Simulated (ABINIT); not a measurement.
# CsI (Pm-3m): one start, several treatments of the self-energy, part 2 of 2

Aim: compare treatments of exchange, screening and correlation for the gap of CsI (Pm-3m).

ABINIT 10.8.3.22 (patched build); PBEsol and many-body steps on it, plane waves. Known limits of the many-body steps: not at the basis limit; no spin-orbit coupling; coarse k mesh.

So far. Step 5 (G0W0, Hybertsen-Louie plasmon pole): Against G0W0 in ABINIT (2×2×2 mesh, 79 bands, screening to 122.5 eV, Godby-Needs plasmon pole), the gap moves by +0.071 eV. Step 6 (G0W0, von der Linden-Horsch plasmon pole): Against G0W0 in ABINIT (2×2×2 mesh, 79 bands, screening to 122.5 eV, Godby-Needs plasmon pole), the gap moves by +0.063 eV.

**7. G0W0, Engel-Farid plasmon pole**

Level of this step: G0W0 on PBEsol, plane waves, norm-conserving pseudopotentials (ABINIT).

run.abi reads:

```
acell 3*1.0 Angstrom
rprim 
  4.566700000000 0.000000000000 0.000000000000
  0.000000000000 4.566700000000 0.000000000000
  0.000000000000 0.000000000000 4.566700000000
ntypat 2
znucl 55 53
natom 2
typat 1 2
xred 
  0.000000000000 0.000000000000 0.000000000000
  0.500000000000 0.500000000000 0.500000000000
pp_dirpath "pseudos"
pseudos "Cs.upf, I.upf"
ecut 31
ngkpt 2 2 2
nshiftk 1
shiftk 0 0 0
kptopt 1
chksymbreak 0
istwfk *1
occopt 1
irdwfk 1
optdriver 4
nband 79
gwcalctyp 0
ecutsigx 31
symsigma 1
nkptgw 2
kptgw 
  0.5000000000 0.5000000000 0.0000000000
  0.0000000000 0.0000000000 0.0000000000
bdgw 
  6 10
  6 11
ecuteps 4.5
irdscr 1
ppmodel 4
indata_prefix "in"
outdata_prefix "out"
tmpdata_prefix "tmp"
```

Run with:

```bash
abinit run.abi > log
```

Numbers of over 12 decimals in the logs are rounded to 6 here.

Output:

```text
.Version 10.8.3.22 of ABINIT. v10.8.2 released Aug 2026.

 Symmetries : space group Pm -3 m (#221); Bravais cP (primitive cubic)
[... echo of the input left out ...]
== DATASET  1 ==================================================================
-   mpi_nproc: 1, omp_nthreads: -1 (-1 if OMP is not activated)

--- !DatasetInfo
iteration_state: {dtset: 1, }
dimensions: {natom: 2, nkpt: 4, mband: 79, nsppol: 1, nspinor: 1, nspden: 1, mpw: 5400, }
cutoff_energies: {ecut:  31.0, pawecutdg:  -1.0, }
[...]
Band     E0 <VxcDFT>   SigX SigC(E0)      Z dSigC/dE  Sig(E)    E-E0       E
[...]
10   5.427  -7.014  -3.031  -3.137   0.833  -0.201  -6.309   0.705   6.132
       11   5.427  -7.014  -3.031  -3.137   0.833  -0.201  -6.309   0.705   6.132

== END DATASET(S) ==============================================================
================================================================================

 -outvars: echo values of variables after computation  --------
           etotal      0.0000000000E+00
            nband          79
             nkpt           4
          spgroup         221
 [... the other variables as echoed above ...]

 Calculation completed.
```

It took 13 s on 1 MPI rank of Arm Neoverse N1, shared host; peak memory 0.26 GiB.

Numbers from this step:

```yaml
g0w0_gap_on_the_points_computed: 5.42 eV
starting_gap_on_the_mesh: 3.710 eV
k_of_the_valence_top: 0.5, 0.5, 0
k_of_the_conduction_bottom: 0, 0, 0
least_direct_g0w0_gap_on_the_computed_points: 5.514 eV
```

Against G0W0 in ABINIT (2×2×2 mesh, 79 bands, screening to 122.5 eV, Godby-Needs plasmon pole), the gap moves by +0.025 eV.

**8. One-shot SEX**

This step: one-shot SEX on PBEsol, plane waves, norm-conserving pseudopotentials.

run.abi: that of step 7 with these lines changed.

```diff
@@ -25,3 +25,3 @@
 nband 79
-gwcalctyp 0
+gwcalctyp 6
 ecutsigx 31
@@ -37,3 +37,2 @@
 irdscr 1
-ppmodel 4
 indata_prefix "in"
```

Run with:

```bash
abinit run.abi > log
```

Output:

```text
.Version 10.8.3.22 of ABINIT. v10.8.2 released Aug 2026.

 Symmetries : space group Pm -3 m (#221); Bravais cP (primitive cubic)
[... echo of the input left out ...]
== DATASET  1 ==================================================================
-   mpi_nproc: 1, omp_nthreads: -1 (-1 if OMP is not activated)

--- !DatasetInfo
iteration_state: {dtset: 1, }
dimensions: {natom: 2, nkpt: 4, mband: 79, nsppol: 1, nspinor: 1, nspden: 1, mpw: 5400, }
cutoff_energies: {ecut:  31.0, pawecutdg:  -1.0, }
[...]
Band     E0 <VxcDFT>   SigX SigC(E0)      Z dSigC/dE  Sig(E)    E-E0       E
[...]
10   5.427  -7.014  -3.031   1.424   1.000   0.000  -1.606   5.408  10.835
       11   5.427  -7.014  -3.031   1.424   1.000   0.000  -1.606   5.408  10.835

== END DATASET(S) ==============================================================
================================================================================

 -outvars: echo values of variables after computation  --------
           etotal      0.0000000000E+00
            nband          79
             nkpt           4
          spgroup         221
 [... the other variables as echoed above ...]

 Calculation completed.
```

Elapsed: 5.3 s, on 1 MPI rank; peak memory 0.19 GiB.

This step gave:

```yaml
quasiparticle_gap_on_the_points_computed: 4.238 eV
starting_gap_on_the_mesh: 3.710 eV
k_of_the_valence_top: 0.5, 0.5, 0
k_of_the_conduction_bottom: 0, 0, 0
least_direct_quasiparticle_gap_on_the_computed_points: 4.345 eV
```

Against G0W0 in ABINIT (2×2×2 mesh, 79 bands, screening to 122.5 eV, Godby-Needs plasmon pole), the gap moves by −1.157 eV.

**9. One-shot COHSEX**

This step: one-shot COHSEX on PBEsol, plane waves, norm-conserving pseudopotentials.

run.abi: that of step 8 with these lines changed.

```diff
@@ -25,3 +25,3 @@
 nband 79
-gwcalctyp 6
+gwcalctyp 7
 ecutsigx 31
```

Run with:

```bash
abinit run.abi > log
```

Output:

```text
.Version 10.8.3.22 of ABINIT. v10.8.2 released Aug 2026.

 Symmetries : space group Pm -3 m (#221); Bravais cP (primitive cubic)
[... echo of the input left out ...]
== DATASET  1 ==================================================================
-   mpi_nproc: 1, omp_nthreads: -1 (-1 if OMP is not activated)

--- !DatasetInfo
iteration_state: {dtset: 1, }
dimensions: {natom: 2, nkpt: 4, mband: 79, nsppol: 1, nspinor: 1, nspden: 1, mpw: 5400, }
cutoff_energies: {ecut:  31.0, pawecutdg:  -1.0, }
[...]
Band     E0 <VxcDFT>   SigX SigC(E0)      Z dSigC/dE  Sig(E)    E-E0       E
[...]
10   5.427  -7.014  -3.031  -4.075   1.000   0.000  -7.106  -0.092   5.335
       11   5.427  -7.014  -3.031  -4.075   1.000   0.000  -7.106  -0.092   5.335

== END DATASET(S) ==============================================================
================================================================================

 -outvars: echo values of variables after computation  --------
           etotal      0.0000000000E+00
            nband          79
             nkpt           4
          spgroup         221
 [... the other variables as echoed above ...]

 Calculation completed.
```

It took 5.5 s on 1 MPI rank; peak memory 0.19 GiB.

This step gave:

* quasiparticle gap on the points computed: 6.428 eV
* starting gap on the mesh: 3.710 eV
* k of the valence top: 0.5, 0.5, 0
* k of the conduction bottom: 0, 0, 0
* least direct quasiparticle gap on the computed points: 6.51 eV

Against G0W0 in ABINIT (2×2×2 mesh, 79 bands, screening to 122.5 eV, Godby-Needs plasmon pole), the gap moves by +1.033 eV.

**10. One-shot Hartree-Fock**

This step: one-shot Hartree-Fock on PBEsol, plane waves, norm-conserving pseudopotentials.

run.abi: that of step 9 with these lines changed.

```diff
@@ -24,4 +24,4 @@
 optdriver 4
-nband 79
-gwcalctyp 7
+nband 12
+gwcalctyp 5
 ecutsigx 31
@@ -35,4 +35,4 @@
   6 11
-ecuteps 4.5
-irdscr 1
+ixc_sigma 40
+fftgw 31
 indata_prefix "in"
```

Run with:

```bash
abinit run.abi > log
```

Output:

```text
.Version 10.8.3.22 of ABINIT. v10.8.2 released Aug 2026.

 Symmetries : space group Pm -3 m (#221); Bravais cP (primitive cubic)
[... echo of the input left out ...]
== DATASET  1 ==================================================================
-   mpi_nproc: 1, omp_nthreads: -1 (-1 if OMP is not activated)

--- !DatasetInfo
iteration_state: {dtset: 1, }
dimensions: {natom: 2, nkpt: 4, mband: 12, nsppol: 1, nspinor: 1, nspden: 1, mpw: 5400, }
cutoff_energies: {ecut:  31.0, pawecutdg:  -1.0, }
[...]
Band     E0 <VxcDFT>   SigX SigC(E0)      Z dSigC/dE  Sig(E)    E-E0       E
[...]
10   5.427  -7.014  -3.031   0.000   1.000   0.000  -3.031   3.983   9.410
       11   5.427  -7.014  -3.031   0.000   1.000   0.000  -3.031   3.983   9.410

== END DATASET(S) ==============================================================
================================================================================

 -outvars: echo values of variables after computation  --------
           etotal      0.0000000000E+00
            nband          12
             nkpt           4
          spgroup         221
 [... the other variables as echoed above ...]

 Calculation completed.
```

Run time: 5 s. Hardware: 1 MPI rank; peak memory 0.17 GiB.

This step gave:

```
quasiparticle gap on the points computed              : 10.86 eV
starting gap on the mesh                              : 3.710 eV
k of the valence top                                  : 0.5, 0.5, 0
k of the conduction bottom                            : 0, 0, 0
least direct quasiparticle gap on the computed points : 10.94 eV
```

Against G0W0 in ABINIT (2×2×2 mesh, 79 bands, screening to 122.5 eV, Godby-Needs plasmon pole), the gap moves by +5.469 eV.

**11. Screening, 2×2×2 mesh, 79 bands, screening to 122.5 eV**

This step: RPA screening on PBEsol, plane waves, norm-conserving pseudopotentials.

run.abi: that of step 10 with these lines changed.

```diff
@@ -23,16 +23,14 @@
 irdwfk 1
-optdriver 4
-nband 12
-gwcalctyp 5
-ecutsigx 31
-symsigma 1
-nkptgw 2
-kptgw 
-  0.5000000000 0.5000000000 0.0000000000
-  0.0000000000 0.0000000000 0.0000000000
-bdgw 
-  6 10
-  6 11
-ixc_sigma 40
-fftgw 31
+optdriver 3
+nband 79
+ecuteps 4.5
+inclvkb 2
+awtr 1
+symchi 1
+gwcalctyp 2
+nfreqre 16
+freqremax 40 eV
+nfreqim 8
+spmeth 1
+nomegasf 120
 indata_prefix "in"
```

Run with:

```bash
abinit run.abi > log
```

Output:

```text
.Version 10.8.3.22 of ABINIT. v10.8.2 released Aug 2026.

 Symmetries : space group Pm -3 m (#221); Bravais cP (primitive cubic)
[... echo of the input left out ...]
== DATASET  1 ==================================================================
-   mpi_nproc: 1, omp_nthreads: -1 (-1 if OMP is not activated)

--- !DatasetInfo
iteration_state: {dtset: 1, }
dimensions: {natom: 2, nkpt: 4, mband: 79, nsppol: 1, nspinor: 1, nspden: 1, mpw: 5400, }
cutoff_energies: {ecut:  31.0, pawecutdg:  -1.0, }
electrons: {nelect:   1.60000000E+01, charge:   0.00000000E+00, occopt:   1.00000000E+00, tsmear:   1.00000000E-02, }

 SCREENING: Calculation of the susceptibility and dielectric matrices

 Based on a program developped by R.W. Godby, V. Olevano, G. Onida, and L. Reining.
 Incorporated in ABINIT by V. Olevano, G.-M. Rignanese, and M. Torrent.
.Using double precision arithmetic ; gwpc =  8

[... cell and pseudopotentials left out ...]
--------------------------------------------------------------------------------

 ==== K-mesh for the wavefunctions ====
 Number of points in the irreducible wedge :     4
[... list of points left out ...]
 Together with 48 symmetry operations and time-reversal symmetry
 yields     8 points in the full Brillouin Zone.

 ==== Q-mesh for the screening function ====
 Number of points in the irreducible wedge :     4
[... list of points left out ...]
 Together with 48 symmetry operations and time-reversal symmetry
 yields     8 points in the full Brillouin Zone.

 setmesh: FFT mesh size selected  =    30x   30x   30
          total number of points  =        27000

 vcoul_init : cutoff-mode = AUXILIARY_FUNCTION
 q-points for optical limit:   1
     1)      0.000010    0.000020    0.000030

- screening: taking advantage of time-reversal symmetry
- Maximum band index for partially occupied states nbvw = 8
- Remaining bands to be divided among processors   nbcw = 71
- Number of bands treated by each node ~71

 Number of electrons calculated from density =   16.0000; Expected =   16.0000
 average of density, n =  0.024895
 r_s =    2.1245
 omega_plasma =   15.2200 [eV]

 calculating chi0 at frequencies [eV] :
  1    0.000000E+00    0.000000E+00
  2    2.666667E+00    0.000000E+00
  3    5.333333E+00    0.000000E+00
[...]
23    0.000000E+00    3.876259E+01
 24    0.000000E+00    5.457815E+01

--------------------------------------------------------------------------------
  q-point number  1        q = ( 0.000000, 0.000000, 0.000000) [r.l.u.]
--------------------------------------------------------------------------------
[... chi0 elements left out ...]
  [... further frequencies ...]

 No. of calculated frequencies >  15, stop printing
 For q-point:  0.000010 0.000020 0.000030
  dielectric constant =   4.0240
  dielectric constant without local fields =   4.8287

  Average fulfillment of the sum rule on Im[epsilon] for q-point    1 :     80.49  [%]
[... wings left out ...]
  q-point number  2        q = ( 0.500000, 0.000000, 0.000000) [r.l.u.]
--------------------------------------------------------------------------------
[... chi0 elements left out ...]
  [... further frequencies ...]

 No. of calculated frequencies >  15, stop printing
  Average fulfillment of the sum rule on Im[epsilon] for q-point    2 :     91.25  [%]

 [... 2 further q-points ...]
```

Wall time 30 s (1 MPI rank); peak memory 0.39 GiB.

Numbers from this step:

```yaml
eps_infinity_with_local_fields_on_this_mesh_along_the_program_s_q_direction: 4.024
the_same_without_local_fields: 4.829
plasma_frequency: 15.22 eV
plane_waves_in_the_screening_matrix: 257
```

**12. G0W0, contour deformation**

This step: G0W0 on PBEsol, plane waves, norm-conserving pseudopotentials.

run.abi: that of step 11 with these lines changed.

```diff
@@ -23,14 +23,16 @@
 irdwfk 1
-optdriver 3
+optdriver 4
 nband 79
+gwcalctyp 2
+ecutsigx 31
+symsigma 1
+nkptgw 2
+kptgw 
+  0.5000000000 0.5000000000 0.0000000000
+  0.0000000000 0.0000000000 0.0000000000
+bdgw 
+  6 10
+  6 11
 ecuteps 4.5
-inclvkb 2
-awtr 1
-symchi 1
-gwcalctyp 2
-nfreqre 16
-freqremax 40 eV
-nfreqim 8
-spmeth 1
-nomegasf 120
+irdscr 1
 indata_prefix "in"
```

Run with:

```bash
abinit run.abi > log
```

Output:

```text
.Version 10.8.3.22 of ABINIT. v10.8.2 released Aug 2026.

 Symmetries : space group Pm -3 m (#221); Bravais cP (primitive cubic)
[... echo of the input left out ...]
== DATASET  1 ==================================================================
-   mpi_nproc: 1, omp_nthreads: -1 (-1 if OMP is not activated)

--- !DatasetInfo
iteration_state: {dtset: 1, }
dimensions: {natom: 2, nkpt: 4, mband: 79, nsppol: 1, nspinor: 1, nspden: 1, mpw: 5400, }
cutoff_energies: {ecut:  31.0, pawecutdg:  -1.0, }
[...]
Band     E0 <VxcDFT>   SigX SigC(E0)      Z dSigC/dE  Sig(E)    E-E0       E
[...]
11   5.427  -7.014  -3.031  -3.064   0.820  -0.219  -6.260   0.754   6.181
       11   0.000   0.000   0.000  -0.000   0.000   0.000  -0.000  -0.000  -0.000

== END DATASET(S) ==============================================================
================================================================================

 -outvars: echo values of variables after computation  --------
           etotal      0.0000000000E+00
            nband          79
             nkpt           4
          spgroup         221
 [... the other variables as echoed above ...]

 Calculation completed.
```

It took 20 s on 1 MPI rank; peak memory 0.36 GiB.

Numbers from this step:

- G0W0 gap on the points computed: 5.352 eV
- starting gap on the mesh: 3.710 eV
- k of the valence top: 0.5, 0.5, 0
- k of the conduction bottom: 0, 0, 0
- least direct G0W0 gap on the computed points: 5.446 eV

Against G0W0 in ABINIT (2×2×2 mesh, 79 bands, screening to 122.5 eV, Godby-Needs plasmon pole), the gap moves by −0.043 eV.

**13. Screening, 2×2×2 mesh, 79 bands, screening to 122.5 eV**

This step: RPA screening on PBEsol, plane waves, norm-conserving pseudopotentials.

run.abi: that of step 12 with these lines changed.

```diff
@@ -23,16 +23,11 @@
 irdwfk 1
-optdriver 4
+optdriver 3
 nband 79
-gwcalctyp 2
-ecutsigx 31
-symsigma 1
-nkptgw 2
-kptgw 
-  0.5000000000 0.5000000000 0.0000000000
-  0.0000000000 0.0000000000 0.0000000000
-bdgw 
-  6 10
-  6 11
 ecuteps 4.5
-irdscr 1
+inclvkb 2
+awtr 1
+symchi 1
+gwcalctyp 1
+nfreqre 0
+nfreqim 16
 indata_prefix "in"
```

Run with:

```bash
abinit run.abi > log
```

Output:

```text
.Version 10.8.3.22 of ABINIT. v10.8.2 released Aug 2026.

 Symmetries : space group Pm -3 m (#221); Bravais cP (primitive cubic)
[... echo of the input left out ...]
== DATASET  1 ==================================================================
-   mpi_nproc: 1, omp_nthreads: -1 (-1 if OMP is not activated)

--- !DatasetInfo
iteration_state: {dtset: 1, }
dimensions: {natom: 2, nkpt: 4, mband: 79, nsppol: 1, nspinor: 1, nspden: 1, mpw: 5400, }
cutoff_energies: {ecut:  31.0, pawecutdg:  -1.0, }
[...]
No. of calculated frequencies >  15, stop printing
 For q-point:  0.000010 0.000020 0.000030
  dielectric constant =   4.0182
  dielectric constant without local fields =   4.8207

  Average fulfillment of the sum rule on Im[epsilon] for q-point    1 :     80.49  [%]
[... wings left out ...]
  q-point number  2        q = ( 0.500000, 0.000000, 0.000000) [r.l.u.]
--------------------------------------------------------------------------------
[... chi0 elements left out ...]
  [... further frequencies ...]

 No. of calculated frequencies >  15, stop printing
  Average fulfillment of the sum rule on Im[epsilon] for q-point    2 :     91.25  [%]

 [... 2 further q-points ...]
```

Elapsed: 47 s, on 1 MPI rank; peak memory 0.26 GiB.

This step gave:

* ε∞ with local fields, on this mesh, along the program's q direction: 4.018
* the same without local fields: 4.821
* plasma frequency: 15.22 eV
* plane waves in the screening matrix: 257

**14. G0W0, analytic continuation**

This step: G0W0 on PBEsol, plane waves, norm-conserving pseudopotentials.

run.abi: that of step 13 with these lines changed.

```diff
@@ -23,11 +23,18 @@
 irdwfk 1
-optdriver 3
+optdriver 4
 nband 79
+gwcalctyp 1
+ecutsigx 31
+symsigma 1
+nkptgw 2
+kptgw 
+  0.5000000000 0.5000000000 0.0000000000
+  0.0000000000 0.0000000000 0.0000000000
+bdgw 
+  6 10
+  6 11
 ecuteps 4.5
-inclvkb 2
-awtr 1
-symchi 1
-gwcalctyp 1
-nfreqre 0
-nfreqim 16
+irdscr 1
+nomegasi 12
+omegasimax 25 eV
 indata_prefix "in"
```

Run with:

```bash
abinit run.abi > log
```

Output:

```text
.Version 10.8.3.22 of ABINIT. v10.8.2 released Aug 2026.

 Symmetries : space group Pm -3 m (#221); Bravais cP (primitive cubic)
[... echo of the input left out ...]
== DATASET  1 ==================================================================
-   mpi_nproc: 1, omp_nthreads: -1 (-1 if OMP is not activated)

--- !DatasetInfo
iteration_state: {dtset: 1, }
dimensions: {natom: 2, nkpt: 4, mband: 79, nsppol: 1, nspinor: 1, nspden: 1, mpw: 5400, }
cutoff_energies: {ecut:  31.0, pawecutdg:  -1.0, }
[...]
Band     E0 <VxcDFT>   SigX SigC(E0)      Z dSigC/dE  Sig(E)    E-E0       E
[...]
11   2.242  -7.014  -3.031  -3.075   0.818  -0.222  -6.279   0.735   2.978
       11   0.000   0.000   0.000   0.011   0.004   0.006   0.012   0.012   0.012

== END DATASET(S) ==============================================================
================================================================================

 -outvars: echo values of variables after computation  --------
           etotal      0.0000000000E+00
            nband          79
             nkpt           4
          spgroup         221
 [... the other variables as echoed above ...]

 Calculation completed.
```

Elapsed: 28 s, on 1 MPI rank; peak memory 0.34 GiB.

This step gave:

```yaml
g0w0_gap_on_the_points_computed: 5.364 eV
starting_gap_on_the_mesh: 3.710 eV
k_of_the_valence_top: 0.5, 0.5, 0
k_of_the_conduction_bottom: 0, 0, 0
least_direct_g0w0_gap_on_the_computed_points: 5.46 eV
```

Against G0W0 in ABINIT (2×2×2 mesh, 79 bands, screening to 122.5 eV, Godby-Needs plasmon pole), the gap moves by −0.031 eV.

**15. Side by side**

Times are wall times on 1 MPI rank of Arm Neoverse N1, shared host, good to a factor of about two. A run's time includes the screening step that it read.

```tsv
run	mesh	bands	screening cutoff (eV)	DFT gap (eV)	gap on the mesh (eV)	direct (eV)	ε∞ used	time
G0W0, Godby-Needs plasmon pole	2×2×2	79	122.5	3.710	5.395	5.488	4.02	50 s
G0W0, Hybertsen-Louie plasmon pole	2×2×2	79	122.5	3.710	5.466	5.557	4.02	50 s
G0W0, von der Linden-Horsch plasmon pole	2×2×2	79	122.5	3.710	5.458	5.553	4.02	35 s
G0W0, Engel-Farid plasmon pole	2×2×2	79	122.5	3.710	5.420	5.514	4.02	35 s
one-shot SEX	2×2×2	79	122.5	3.710	4.238	4.345	4.02	27 s
one-shot COHSEX	2×2×2	79	122.5	3.710	6.428	6.510	4.02	28 s
one-shot Hartree-Fock	2×2×2	-	-	3.710	10.864	10.935	-	5 s
G0W0, contour deformation	2×2×2	79	122.5	3.710	5.352	5.446	4.02	50 s
G0W0, analytic continuation	2×2×2	79	122.5	3.710	5.364	5.460	4.02	75 s
```

**16. Results**

```json
{
  "G0W0, Godby-Needs plasmon pole": "5.395 eV",
  "G0W0, Hybertsen-Louie plasmon pole": "5.466 eV",
  "G0W0, von der Linden-Horsch plasmon pole": "5.458 eV",
  "G0W0, Engel-Farid plasmon pole": "5.420 eV",
  "one-shot SEX": "4.238 eV",
  "one-shot COHSEX": "6.428 eV",
  "one-shot Hartree-Fock": "10.864 eV",
  "G0W0, contour deformation": "5.352 eV",
  "G0W0, analytic continuation": "5.364 eV",
  "known limits": "not at the basis limit; no spin-orbit coupling; coarse k mesh"
}
```

G0W0, Hybertsen-Louie plasmon pole: +0.071 eV against G0W0, Godby-Needs plasmon pole. G0W0, von der Linden-Horsch plasmon pole: +0.063 eV against G0W0, Godby-Needs plasmon pole. G0W0, Engel-Farid plasmon pole: +0.025 eV against G0W0, Godby-Needs plasmon pole. One-shot SEX: −1.157 eV against G0W0, Godby-Needs plasmon pole. One-shot COHSEX: +1.033 eV against G0W0, Godby-Needs plasmon pole. One-shot Hartree-Fock: +5.469 eV against G0W0, Godby-Needs plasmon pole. G0W0, contour deformation: −0.043 eV against G0W0, Godby-Needs plasmon pole. G0W0, analytic continuation: −0.031 eV against G0W0, Godby-Needs plasmon pole. Bare exchange alone opens the gap to 10.86 eV; against G0W0, correlation takes back 5.47 eV. Static COHSEX lies above G0W0: it lacks the factor Z and overstates the Coulomb hole of the filled states. Bands and cutoff are finite, so the gap is not at the basis limit. The miss can reach some tenths of an eV and take either sign; the mesh is an error of its own. In the G0W0 runs levels were corrected at 2 k points alone, so a gap called «on the mesh» is the least over those, and an edge elsewhere would be missed. The 2×2×2 mesh is coarse for this cell, which bears on the long-range parts of exchange and screening. The many-body steps are scalar-relativistic: spin-orbit coupling is not in them.

[Paths, hosts, dates, memory and timing lines, banners, echoed tables and standing remarks are left out of the program output.]

[Logs are printed without paths, hosts, clocks, repeated set-up lines and the standing remarks that a program may print on its own settings, such as how far it seeks lower states.]

[Runs of the session that timed out or met a known fault of the program may be left out.]

[Hosts, paths, dates, database ids (printed as entryN), source tags and the programs' standing remarks are cut or masked in the printed files.]

[G0W0 gaps are taken among the corrected bands and points alone; a level outside them can change the order at an edge.]

[Where the unnamed code stands beside ABINIT at settings called matched, ABINIT's density can come from a denser mesh and the files from another edition; pairs whose starting gaps differed by over 0.03 eV were left out, so agreement reads better than it is.]
